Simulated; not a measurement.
**In2O3 (R-3c): G0W0 on DFT+U starts**

How do the start's gap and the G0W0 gap of In2O3 (R-3c) follow the U on In d?

Method: G0W0 on a series of starts, plane waves, PAW.

**What was measured.**

- Gap 3.08 eV: optical gap from linear extrapolation of the absorption edge; UV-visible absorption, Tauc-type extrapolation; powder (hydrothermally grown microspheres, annealed at 400 C) (“Fabrication and performance enhancement of an In2O3/BiVO4 heterojunction for N-butanol gas sensing applications”, 2024, pmc:11650617).

Report form: the programs' logs are mostly left out.

**1. The starting structure**

The structure is trigonal, space group R-3c (No. 167). The conventional cell has a = 5.487 Å, b = 5.487 Å, c = 14.510 Å, α = 90.00°, β = 90.00°, γ = 120.00°. Nearest to In lie 6 O at 2.12 to 2.26 Å. O has 4 In at 2.12 to 2.26 Å nearest. Farther neighbours and most contacts between anions are not listed.

The cell and positions come from the Crystallography Open Database and are kept as given unless a step says otherwise. This is not the form that In2O3 usually takes at ambient conditions. The default PAW set here is soft_2. Its files were made with PBE.

**2. Start LDA**

G0W0 replaces the xc potential by the self-energy, built once from these orbitals. Only a window of levels is corrected, while the sums run over the empty bands that the input names.

This step: G0W0 on LDA, plane waves, PAW.

input.yaml reads:

```yaml
crystal:
  lattice:
    - [2.7435, 1.5839604635, 4.8366666667]
    - [-2.7435, 1.5839604635, 4.8366666667]
    - [0.0, -3.167920927, 4.8366666667]
  atoms:
    - { symbol: In, position: [0.35731, 0.35731, 0.35731] }
    - { symbol: In, position: [0.14269, 0.14269, 0.14269] }
    - { symbol: In, position: [0.64269, 0.64269, 0.64269] }
    - { symbol: In, position: [0.85731, 0.85731, 0.85731] }
    - { symbol: O, position: [0.548, 0.952, 0.25] }
    - { symbol: O, position: [0.25, 0.548, 0.952] }
    - { symbol: O, position: [0.952, 0.25, 0.548] }
    - { symbol: O, position: [0.452, 0.048, 0.75] }
    - { symbol: O, position: [0.75, 0.452, 0.048] }
    - { symbol: O, position: [0.048, 0.75, 0.452] }
kpoints:
  mp_grid: { grid: [4, 4, 4] }
hamiltonian:
  xc: lda
scf:
  occupations: { method: fixed }
gw:
  n_empty_bands: 526
  ecut_chi: 150.0
  qp_bands: [v3, c3]
  qp_kpoints: band_edges
  screening: { model: contour_deformation }
```

On the command line:

```console
dft run input.yaml --threads 3 --pin off --max-ram 92160MiB --backend cuda --events-out ev --progress --plain --runs-dir out --devices 1 --max-vram 13GiB  # rebuilt from the run's record
```

Elapsed: 2 min, on 1 × NVIDIA H100 80GB HBM3 (shared by 6 runs) with 3 threads of AMD EPYC 7R13 (Zen 3), shared host; peak memory 2.3 GiB.

This step gave:

* bands summed: 570
* RPA ε∞ on this mesh (eigenvalues): 5.200, 5.336, 5.336
* plane waves in the screening matrix: 543
* q-points in the mesh: 64
* G0W0 gap on the mesh: 2.419 eV
* k of the valence top: 0, 0, 0.25
* k of the conduction bottom: 0, 0, 0
* starting gap on the mesh: 1.184 eV
* Z at the valence top: 0.7336
* Z at the conduction bottom: 0.8122
* least direct G0W0 gap on the computed points: 2.459 eV

The gap on the mesh goes from 1.18 eV to 2.42 eV, a correction of +1.24 eV. Between the two edge states, bare exchange in place of the xc potential would open the gap by 9.18 eV, and correlation takes back 7.94 eV.

**3. Start LDA+U(In-d,3)**

A Hubbard term shifts the chosen shell in the start, and with it the screening and the orbitals.

This step: G0W0 on LDA+U, plane waves, PAW.

Edit input.yaml of step 2 so:

```diff
@@ -20,2 +20,3 @@
   xc: lda
+  hubbard: { sites: [{ species: In, l: d, u_eff: 3.0 }] }
 scf:
```

It took 1.9 min on 1 × NVIDIA H100 80GB HBM3 (shared by 6 runs) with 3 threads; peak memory 2.3 GiB.

Numbers from this step:

- bands summed: 570
- RPA ε∞ on this mesh (eigenvalues): 5.151, 5.284, 5.284
- plane waves in the screening matrix: 543
- q-points in the mesh: 64
- G0W0 gap on the mesh: 2.442 eV
- k of the valence top: 0, 0, 0.25
- k of the conduction bottom: 0, 0, 0
- starting gap on the mesh: 1.220 eV
- Z at the valence top: 0.7336
- Z at the conduction bottom: 0.8130
- least direct G0W0 gap on the computed points: 2.484 eV

Against the run with 4×4×4 mesh, 526 empty bands, screening to 150 eV on LDA, the gap moves by +0.02 eV, while the start moved by +0.04 eV.

**4. Start LDA+U(In-d,4)**

Edit input.yaml of step 3 so:

```diff
@@ -20,3 +20,3 @@
   xc: lda
-  hubbard: { sites: [{ species: In, l: d, u_eff: 3.0 }] }
+  hubbard: { sites: [{ species: In, l: d, u_eff: 4.0 }] }
 scf:
```

Wall time 88 s (1 × NVIDIA H100 80GB HBM3 (shared by 6 runs) with 3 threads); peak memory 2.3 GiB.

Numbers from this step:

```yaml
bands_summed: 570
rpa_eps_infinity_on_this_mesh_eigenvalues: 5.137, 5.269, 5.269
plane_waves_in_the_screening_matrix: 543
g0w0_gap_on_the_mesh: 2.451 eV
k_of_the_valence_top: 0, 0, 0.25
k_of_the_conduction_bottom: 0, 0, 0
starting_gap_on_the_mesh: 1.231 eV
least_direct_g0w0_gap_on_the_computed_points: 2.494 eV
```

Against the run with 4×4×4 mesh, 526 empty bands, screening to 150 eV on LDA+U(In-d,3), the gap moves by +0.008 eV.

**5. Start LDA+U(In-d,10)**

Edit input.yaml of step 4 so:

```diff
@@ -20,3 +20,3 @@
   xc: lda
-  hubbard: { sites: [{ species: In, l: d, u_eff: 4.0 }] }
+  hubbard: { sites: [{ species: In, l: d, u_eff: 10.0 }] }
 scf:
```

The job ended after 96 s (1 × NVIDIA H100 80GB HBM3 (shared by 6 runs) with 3 threads; peak memory 2.3 GiB).

Numbers from this step:

```
bands summed                                 : 570
RPA ε∞ on this mesh (eigenvalues)            : 5.067, 5.194, 5.194
plane waves in the screening matrix          : 543
G0W0 gap on the mesh                         : 2.502 eV
k of the valence top                         : 0, 0, 0.25
k of the conduction bottom                   : 0, 0, 0
starting gap on the mesh                     : 1.280 eV
least direct G0W0 gap on the computed points : 2.561 eV
```

Against the run with 4×4×4 mesh, 526 empty bands, screening to 150 eV on LDA+U(In-d,4), the gap moves by +0.05 eV, while the start moved by +0.05 eV.

**6. The series**

All with 4×4×4 mesh, 526 empty bands, screening to 150 eV. Times are wall times on 1 × NVIDIA H100 80GB HBM3 (shared by 6 runs) with 3 threads of AMD EPYC 7R13 (Zen 3), shared host, good to a factor of about two.

| U on In d (eV) | starting gap (eV) | G0W0 gap (eV) | shift (eV) | mean RPA ε∞ | time |
| --- | --- | --- | --- | --- | --- |
| 0 | 1.18 | 2.42 | +1.24 | 5.29 | 2 min |
| 3 | 1.22 | 2.44 | +1.22 | 5.24 | 1.9 min |
| 4 | 1.23 | 2.45 | +1.22 | 5.23 | 88 s |
| 10 | 1.28 | 2.50 | +1.22 | 5.15 | 96 s |

**7. Summary of results**

| Item | Value |
| --- | --- |
| LDA | start 1.18 eV, G0W0 2.42 eV |
| LDA+U(In-d,3) | start 1.22 eV, G0W0 2.44 eV |
| LDA+U(In-d,4) | start 1.23 eV, G0W0 2.45 eV |
| LDA+U(In-d,10) | start 1.28 eV, G0W0 2.50 eV |
| known limits | not at the basis limit; no spin-orbit coupling |

**Reading.** From 0 to 10 eV the starting gap changes by +0.10 eV and the G0W0 gap by +0.08 eV, while the mean ε∞ goes from 5.29 to 5.15. The correction stays positive over the whole series, so no start here reproduces itself. Against experiment, by G0W0@LDA: the gap of 2.42 eV lies −0.66 eV from the measured 3.08 eV (optical, 2024). An exciton line or allowed optical edge lies below the quasiparticle gap by the binding energy; a forbidden edge can push the onset above it. The fundamental gap at the top of the series is 2.50 eV. These are gaps on a coarse mesh. The calculation has static nuclei and no excitons; a measured gap holds zero-point and thermal motion, which mostly lowers it. Against the values above the computed gap that would widen the miss. Too strong a screening could explain it: the start's gap is only 1.18 eV, and one shot does not repair that. Bands and cutoff are finite, so the gap is not at the basis limit. The miss can reach some tenths of an eV and take either sign; the mesh is an error of its own. The many-body steps are scalar-relativistic: spin-orbit coupling is not in them.

[Paths, hosts, dates, memory and timing lines, banners, echoed tables and standing remarks are left out of the program output.]

[Logs are printed without paths, hosts, clocks, repeated set-up lines and the standing remarks that a program may print on its own settings, such as how far it seeks lower states.]

[Runs of the session that timed out or met a known fault of the program may be left out.]

[Cells called generated may have been cut or substituted from an entry of the Crystallography Open Database or the Materials Project.]

[Hosts, paths, dates, database ids (printed as entryN), source tags and the programs' standing remarks are cut or masked in the printed files.]
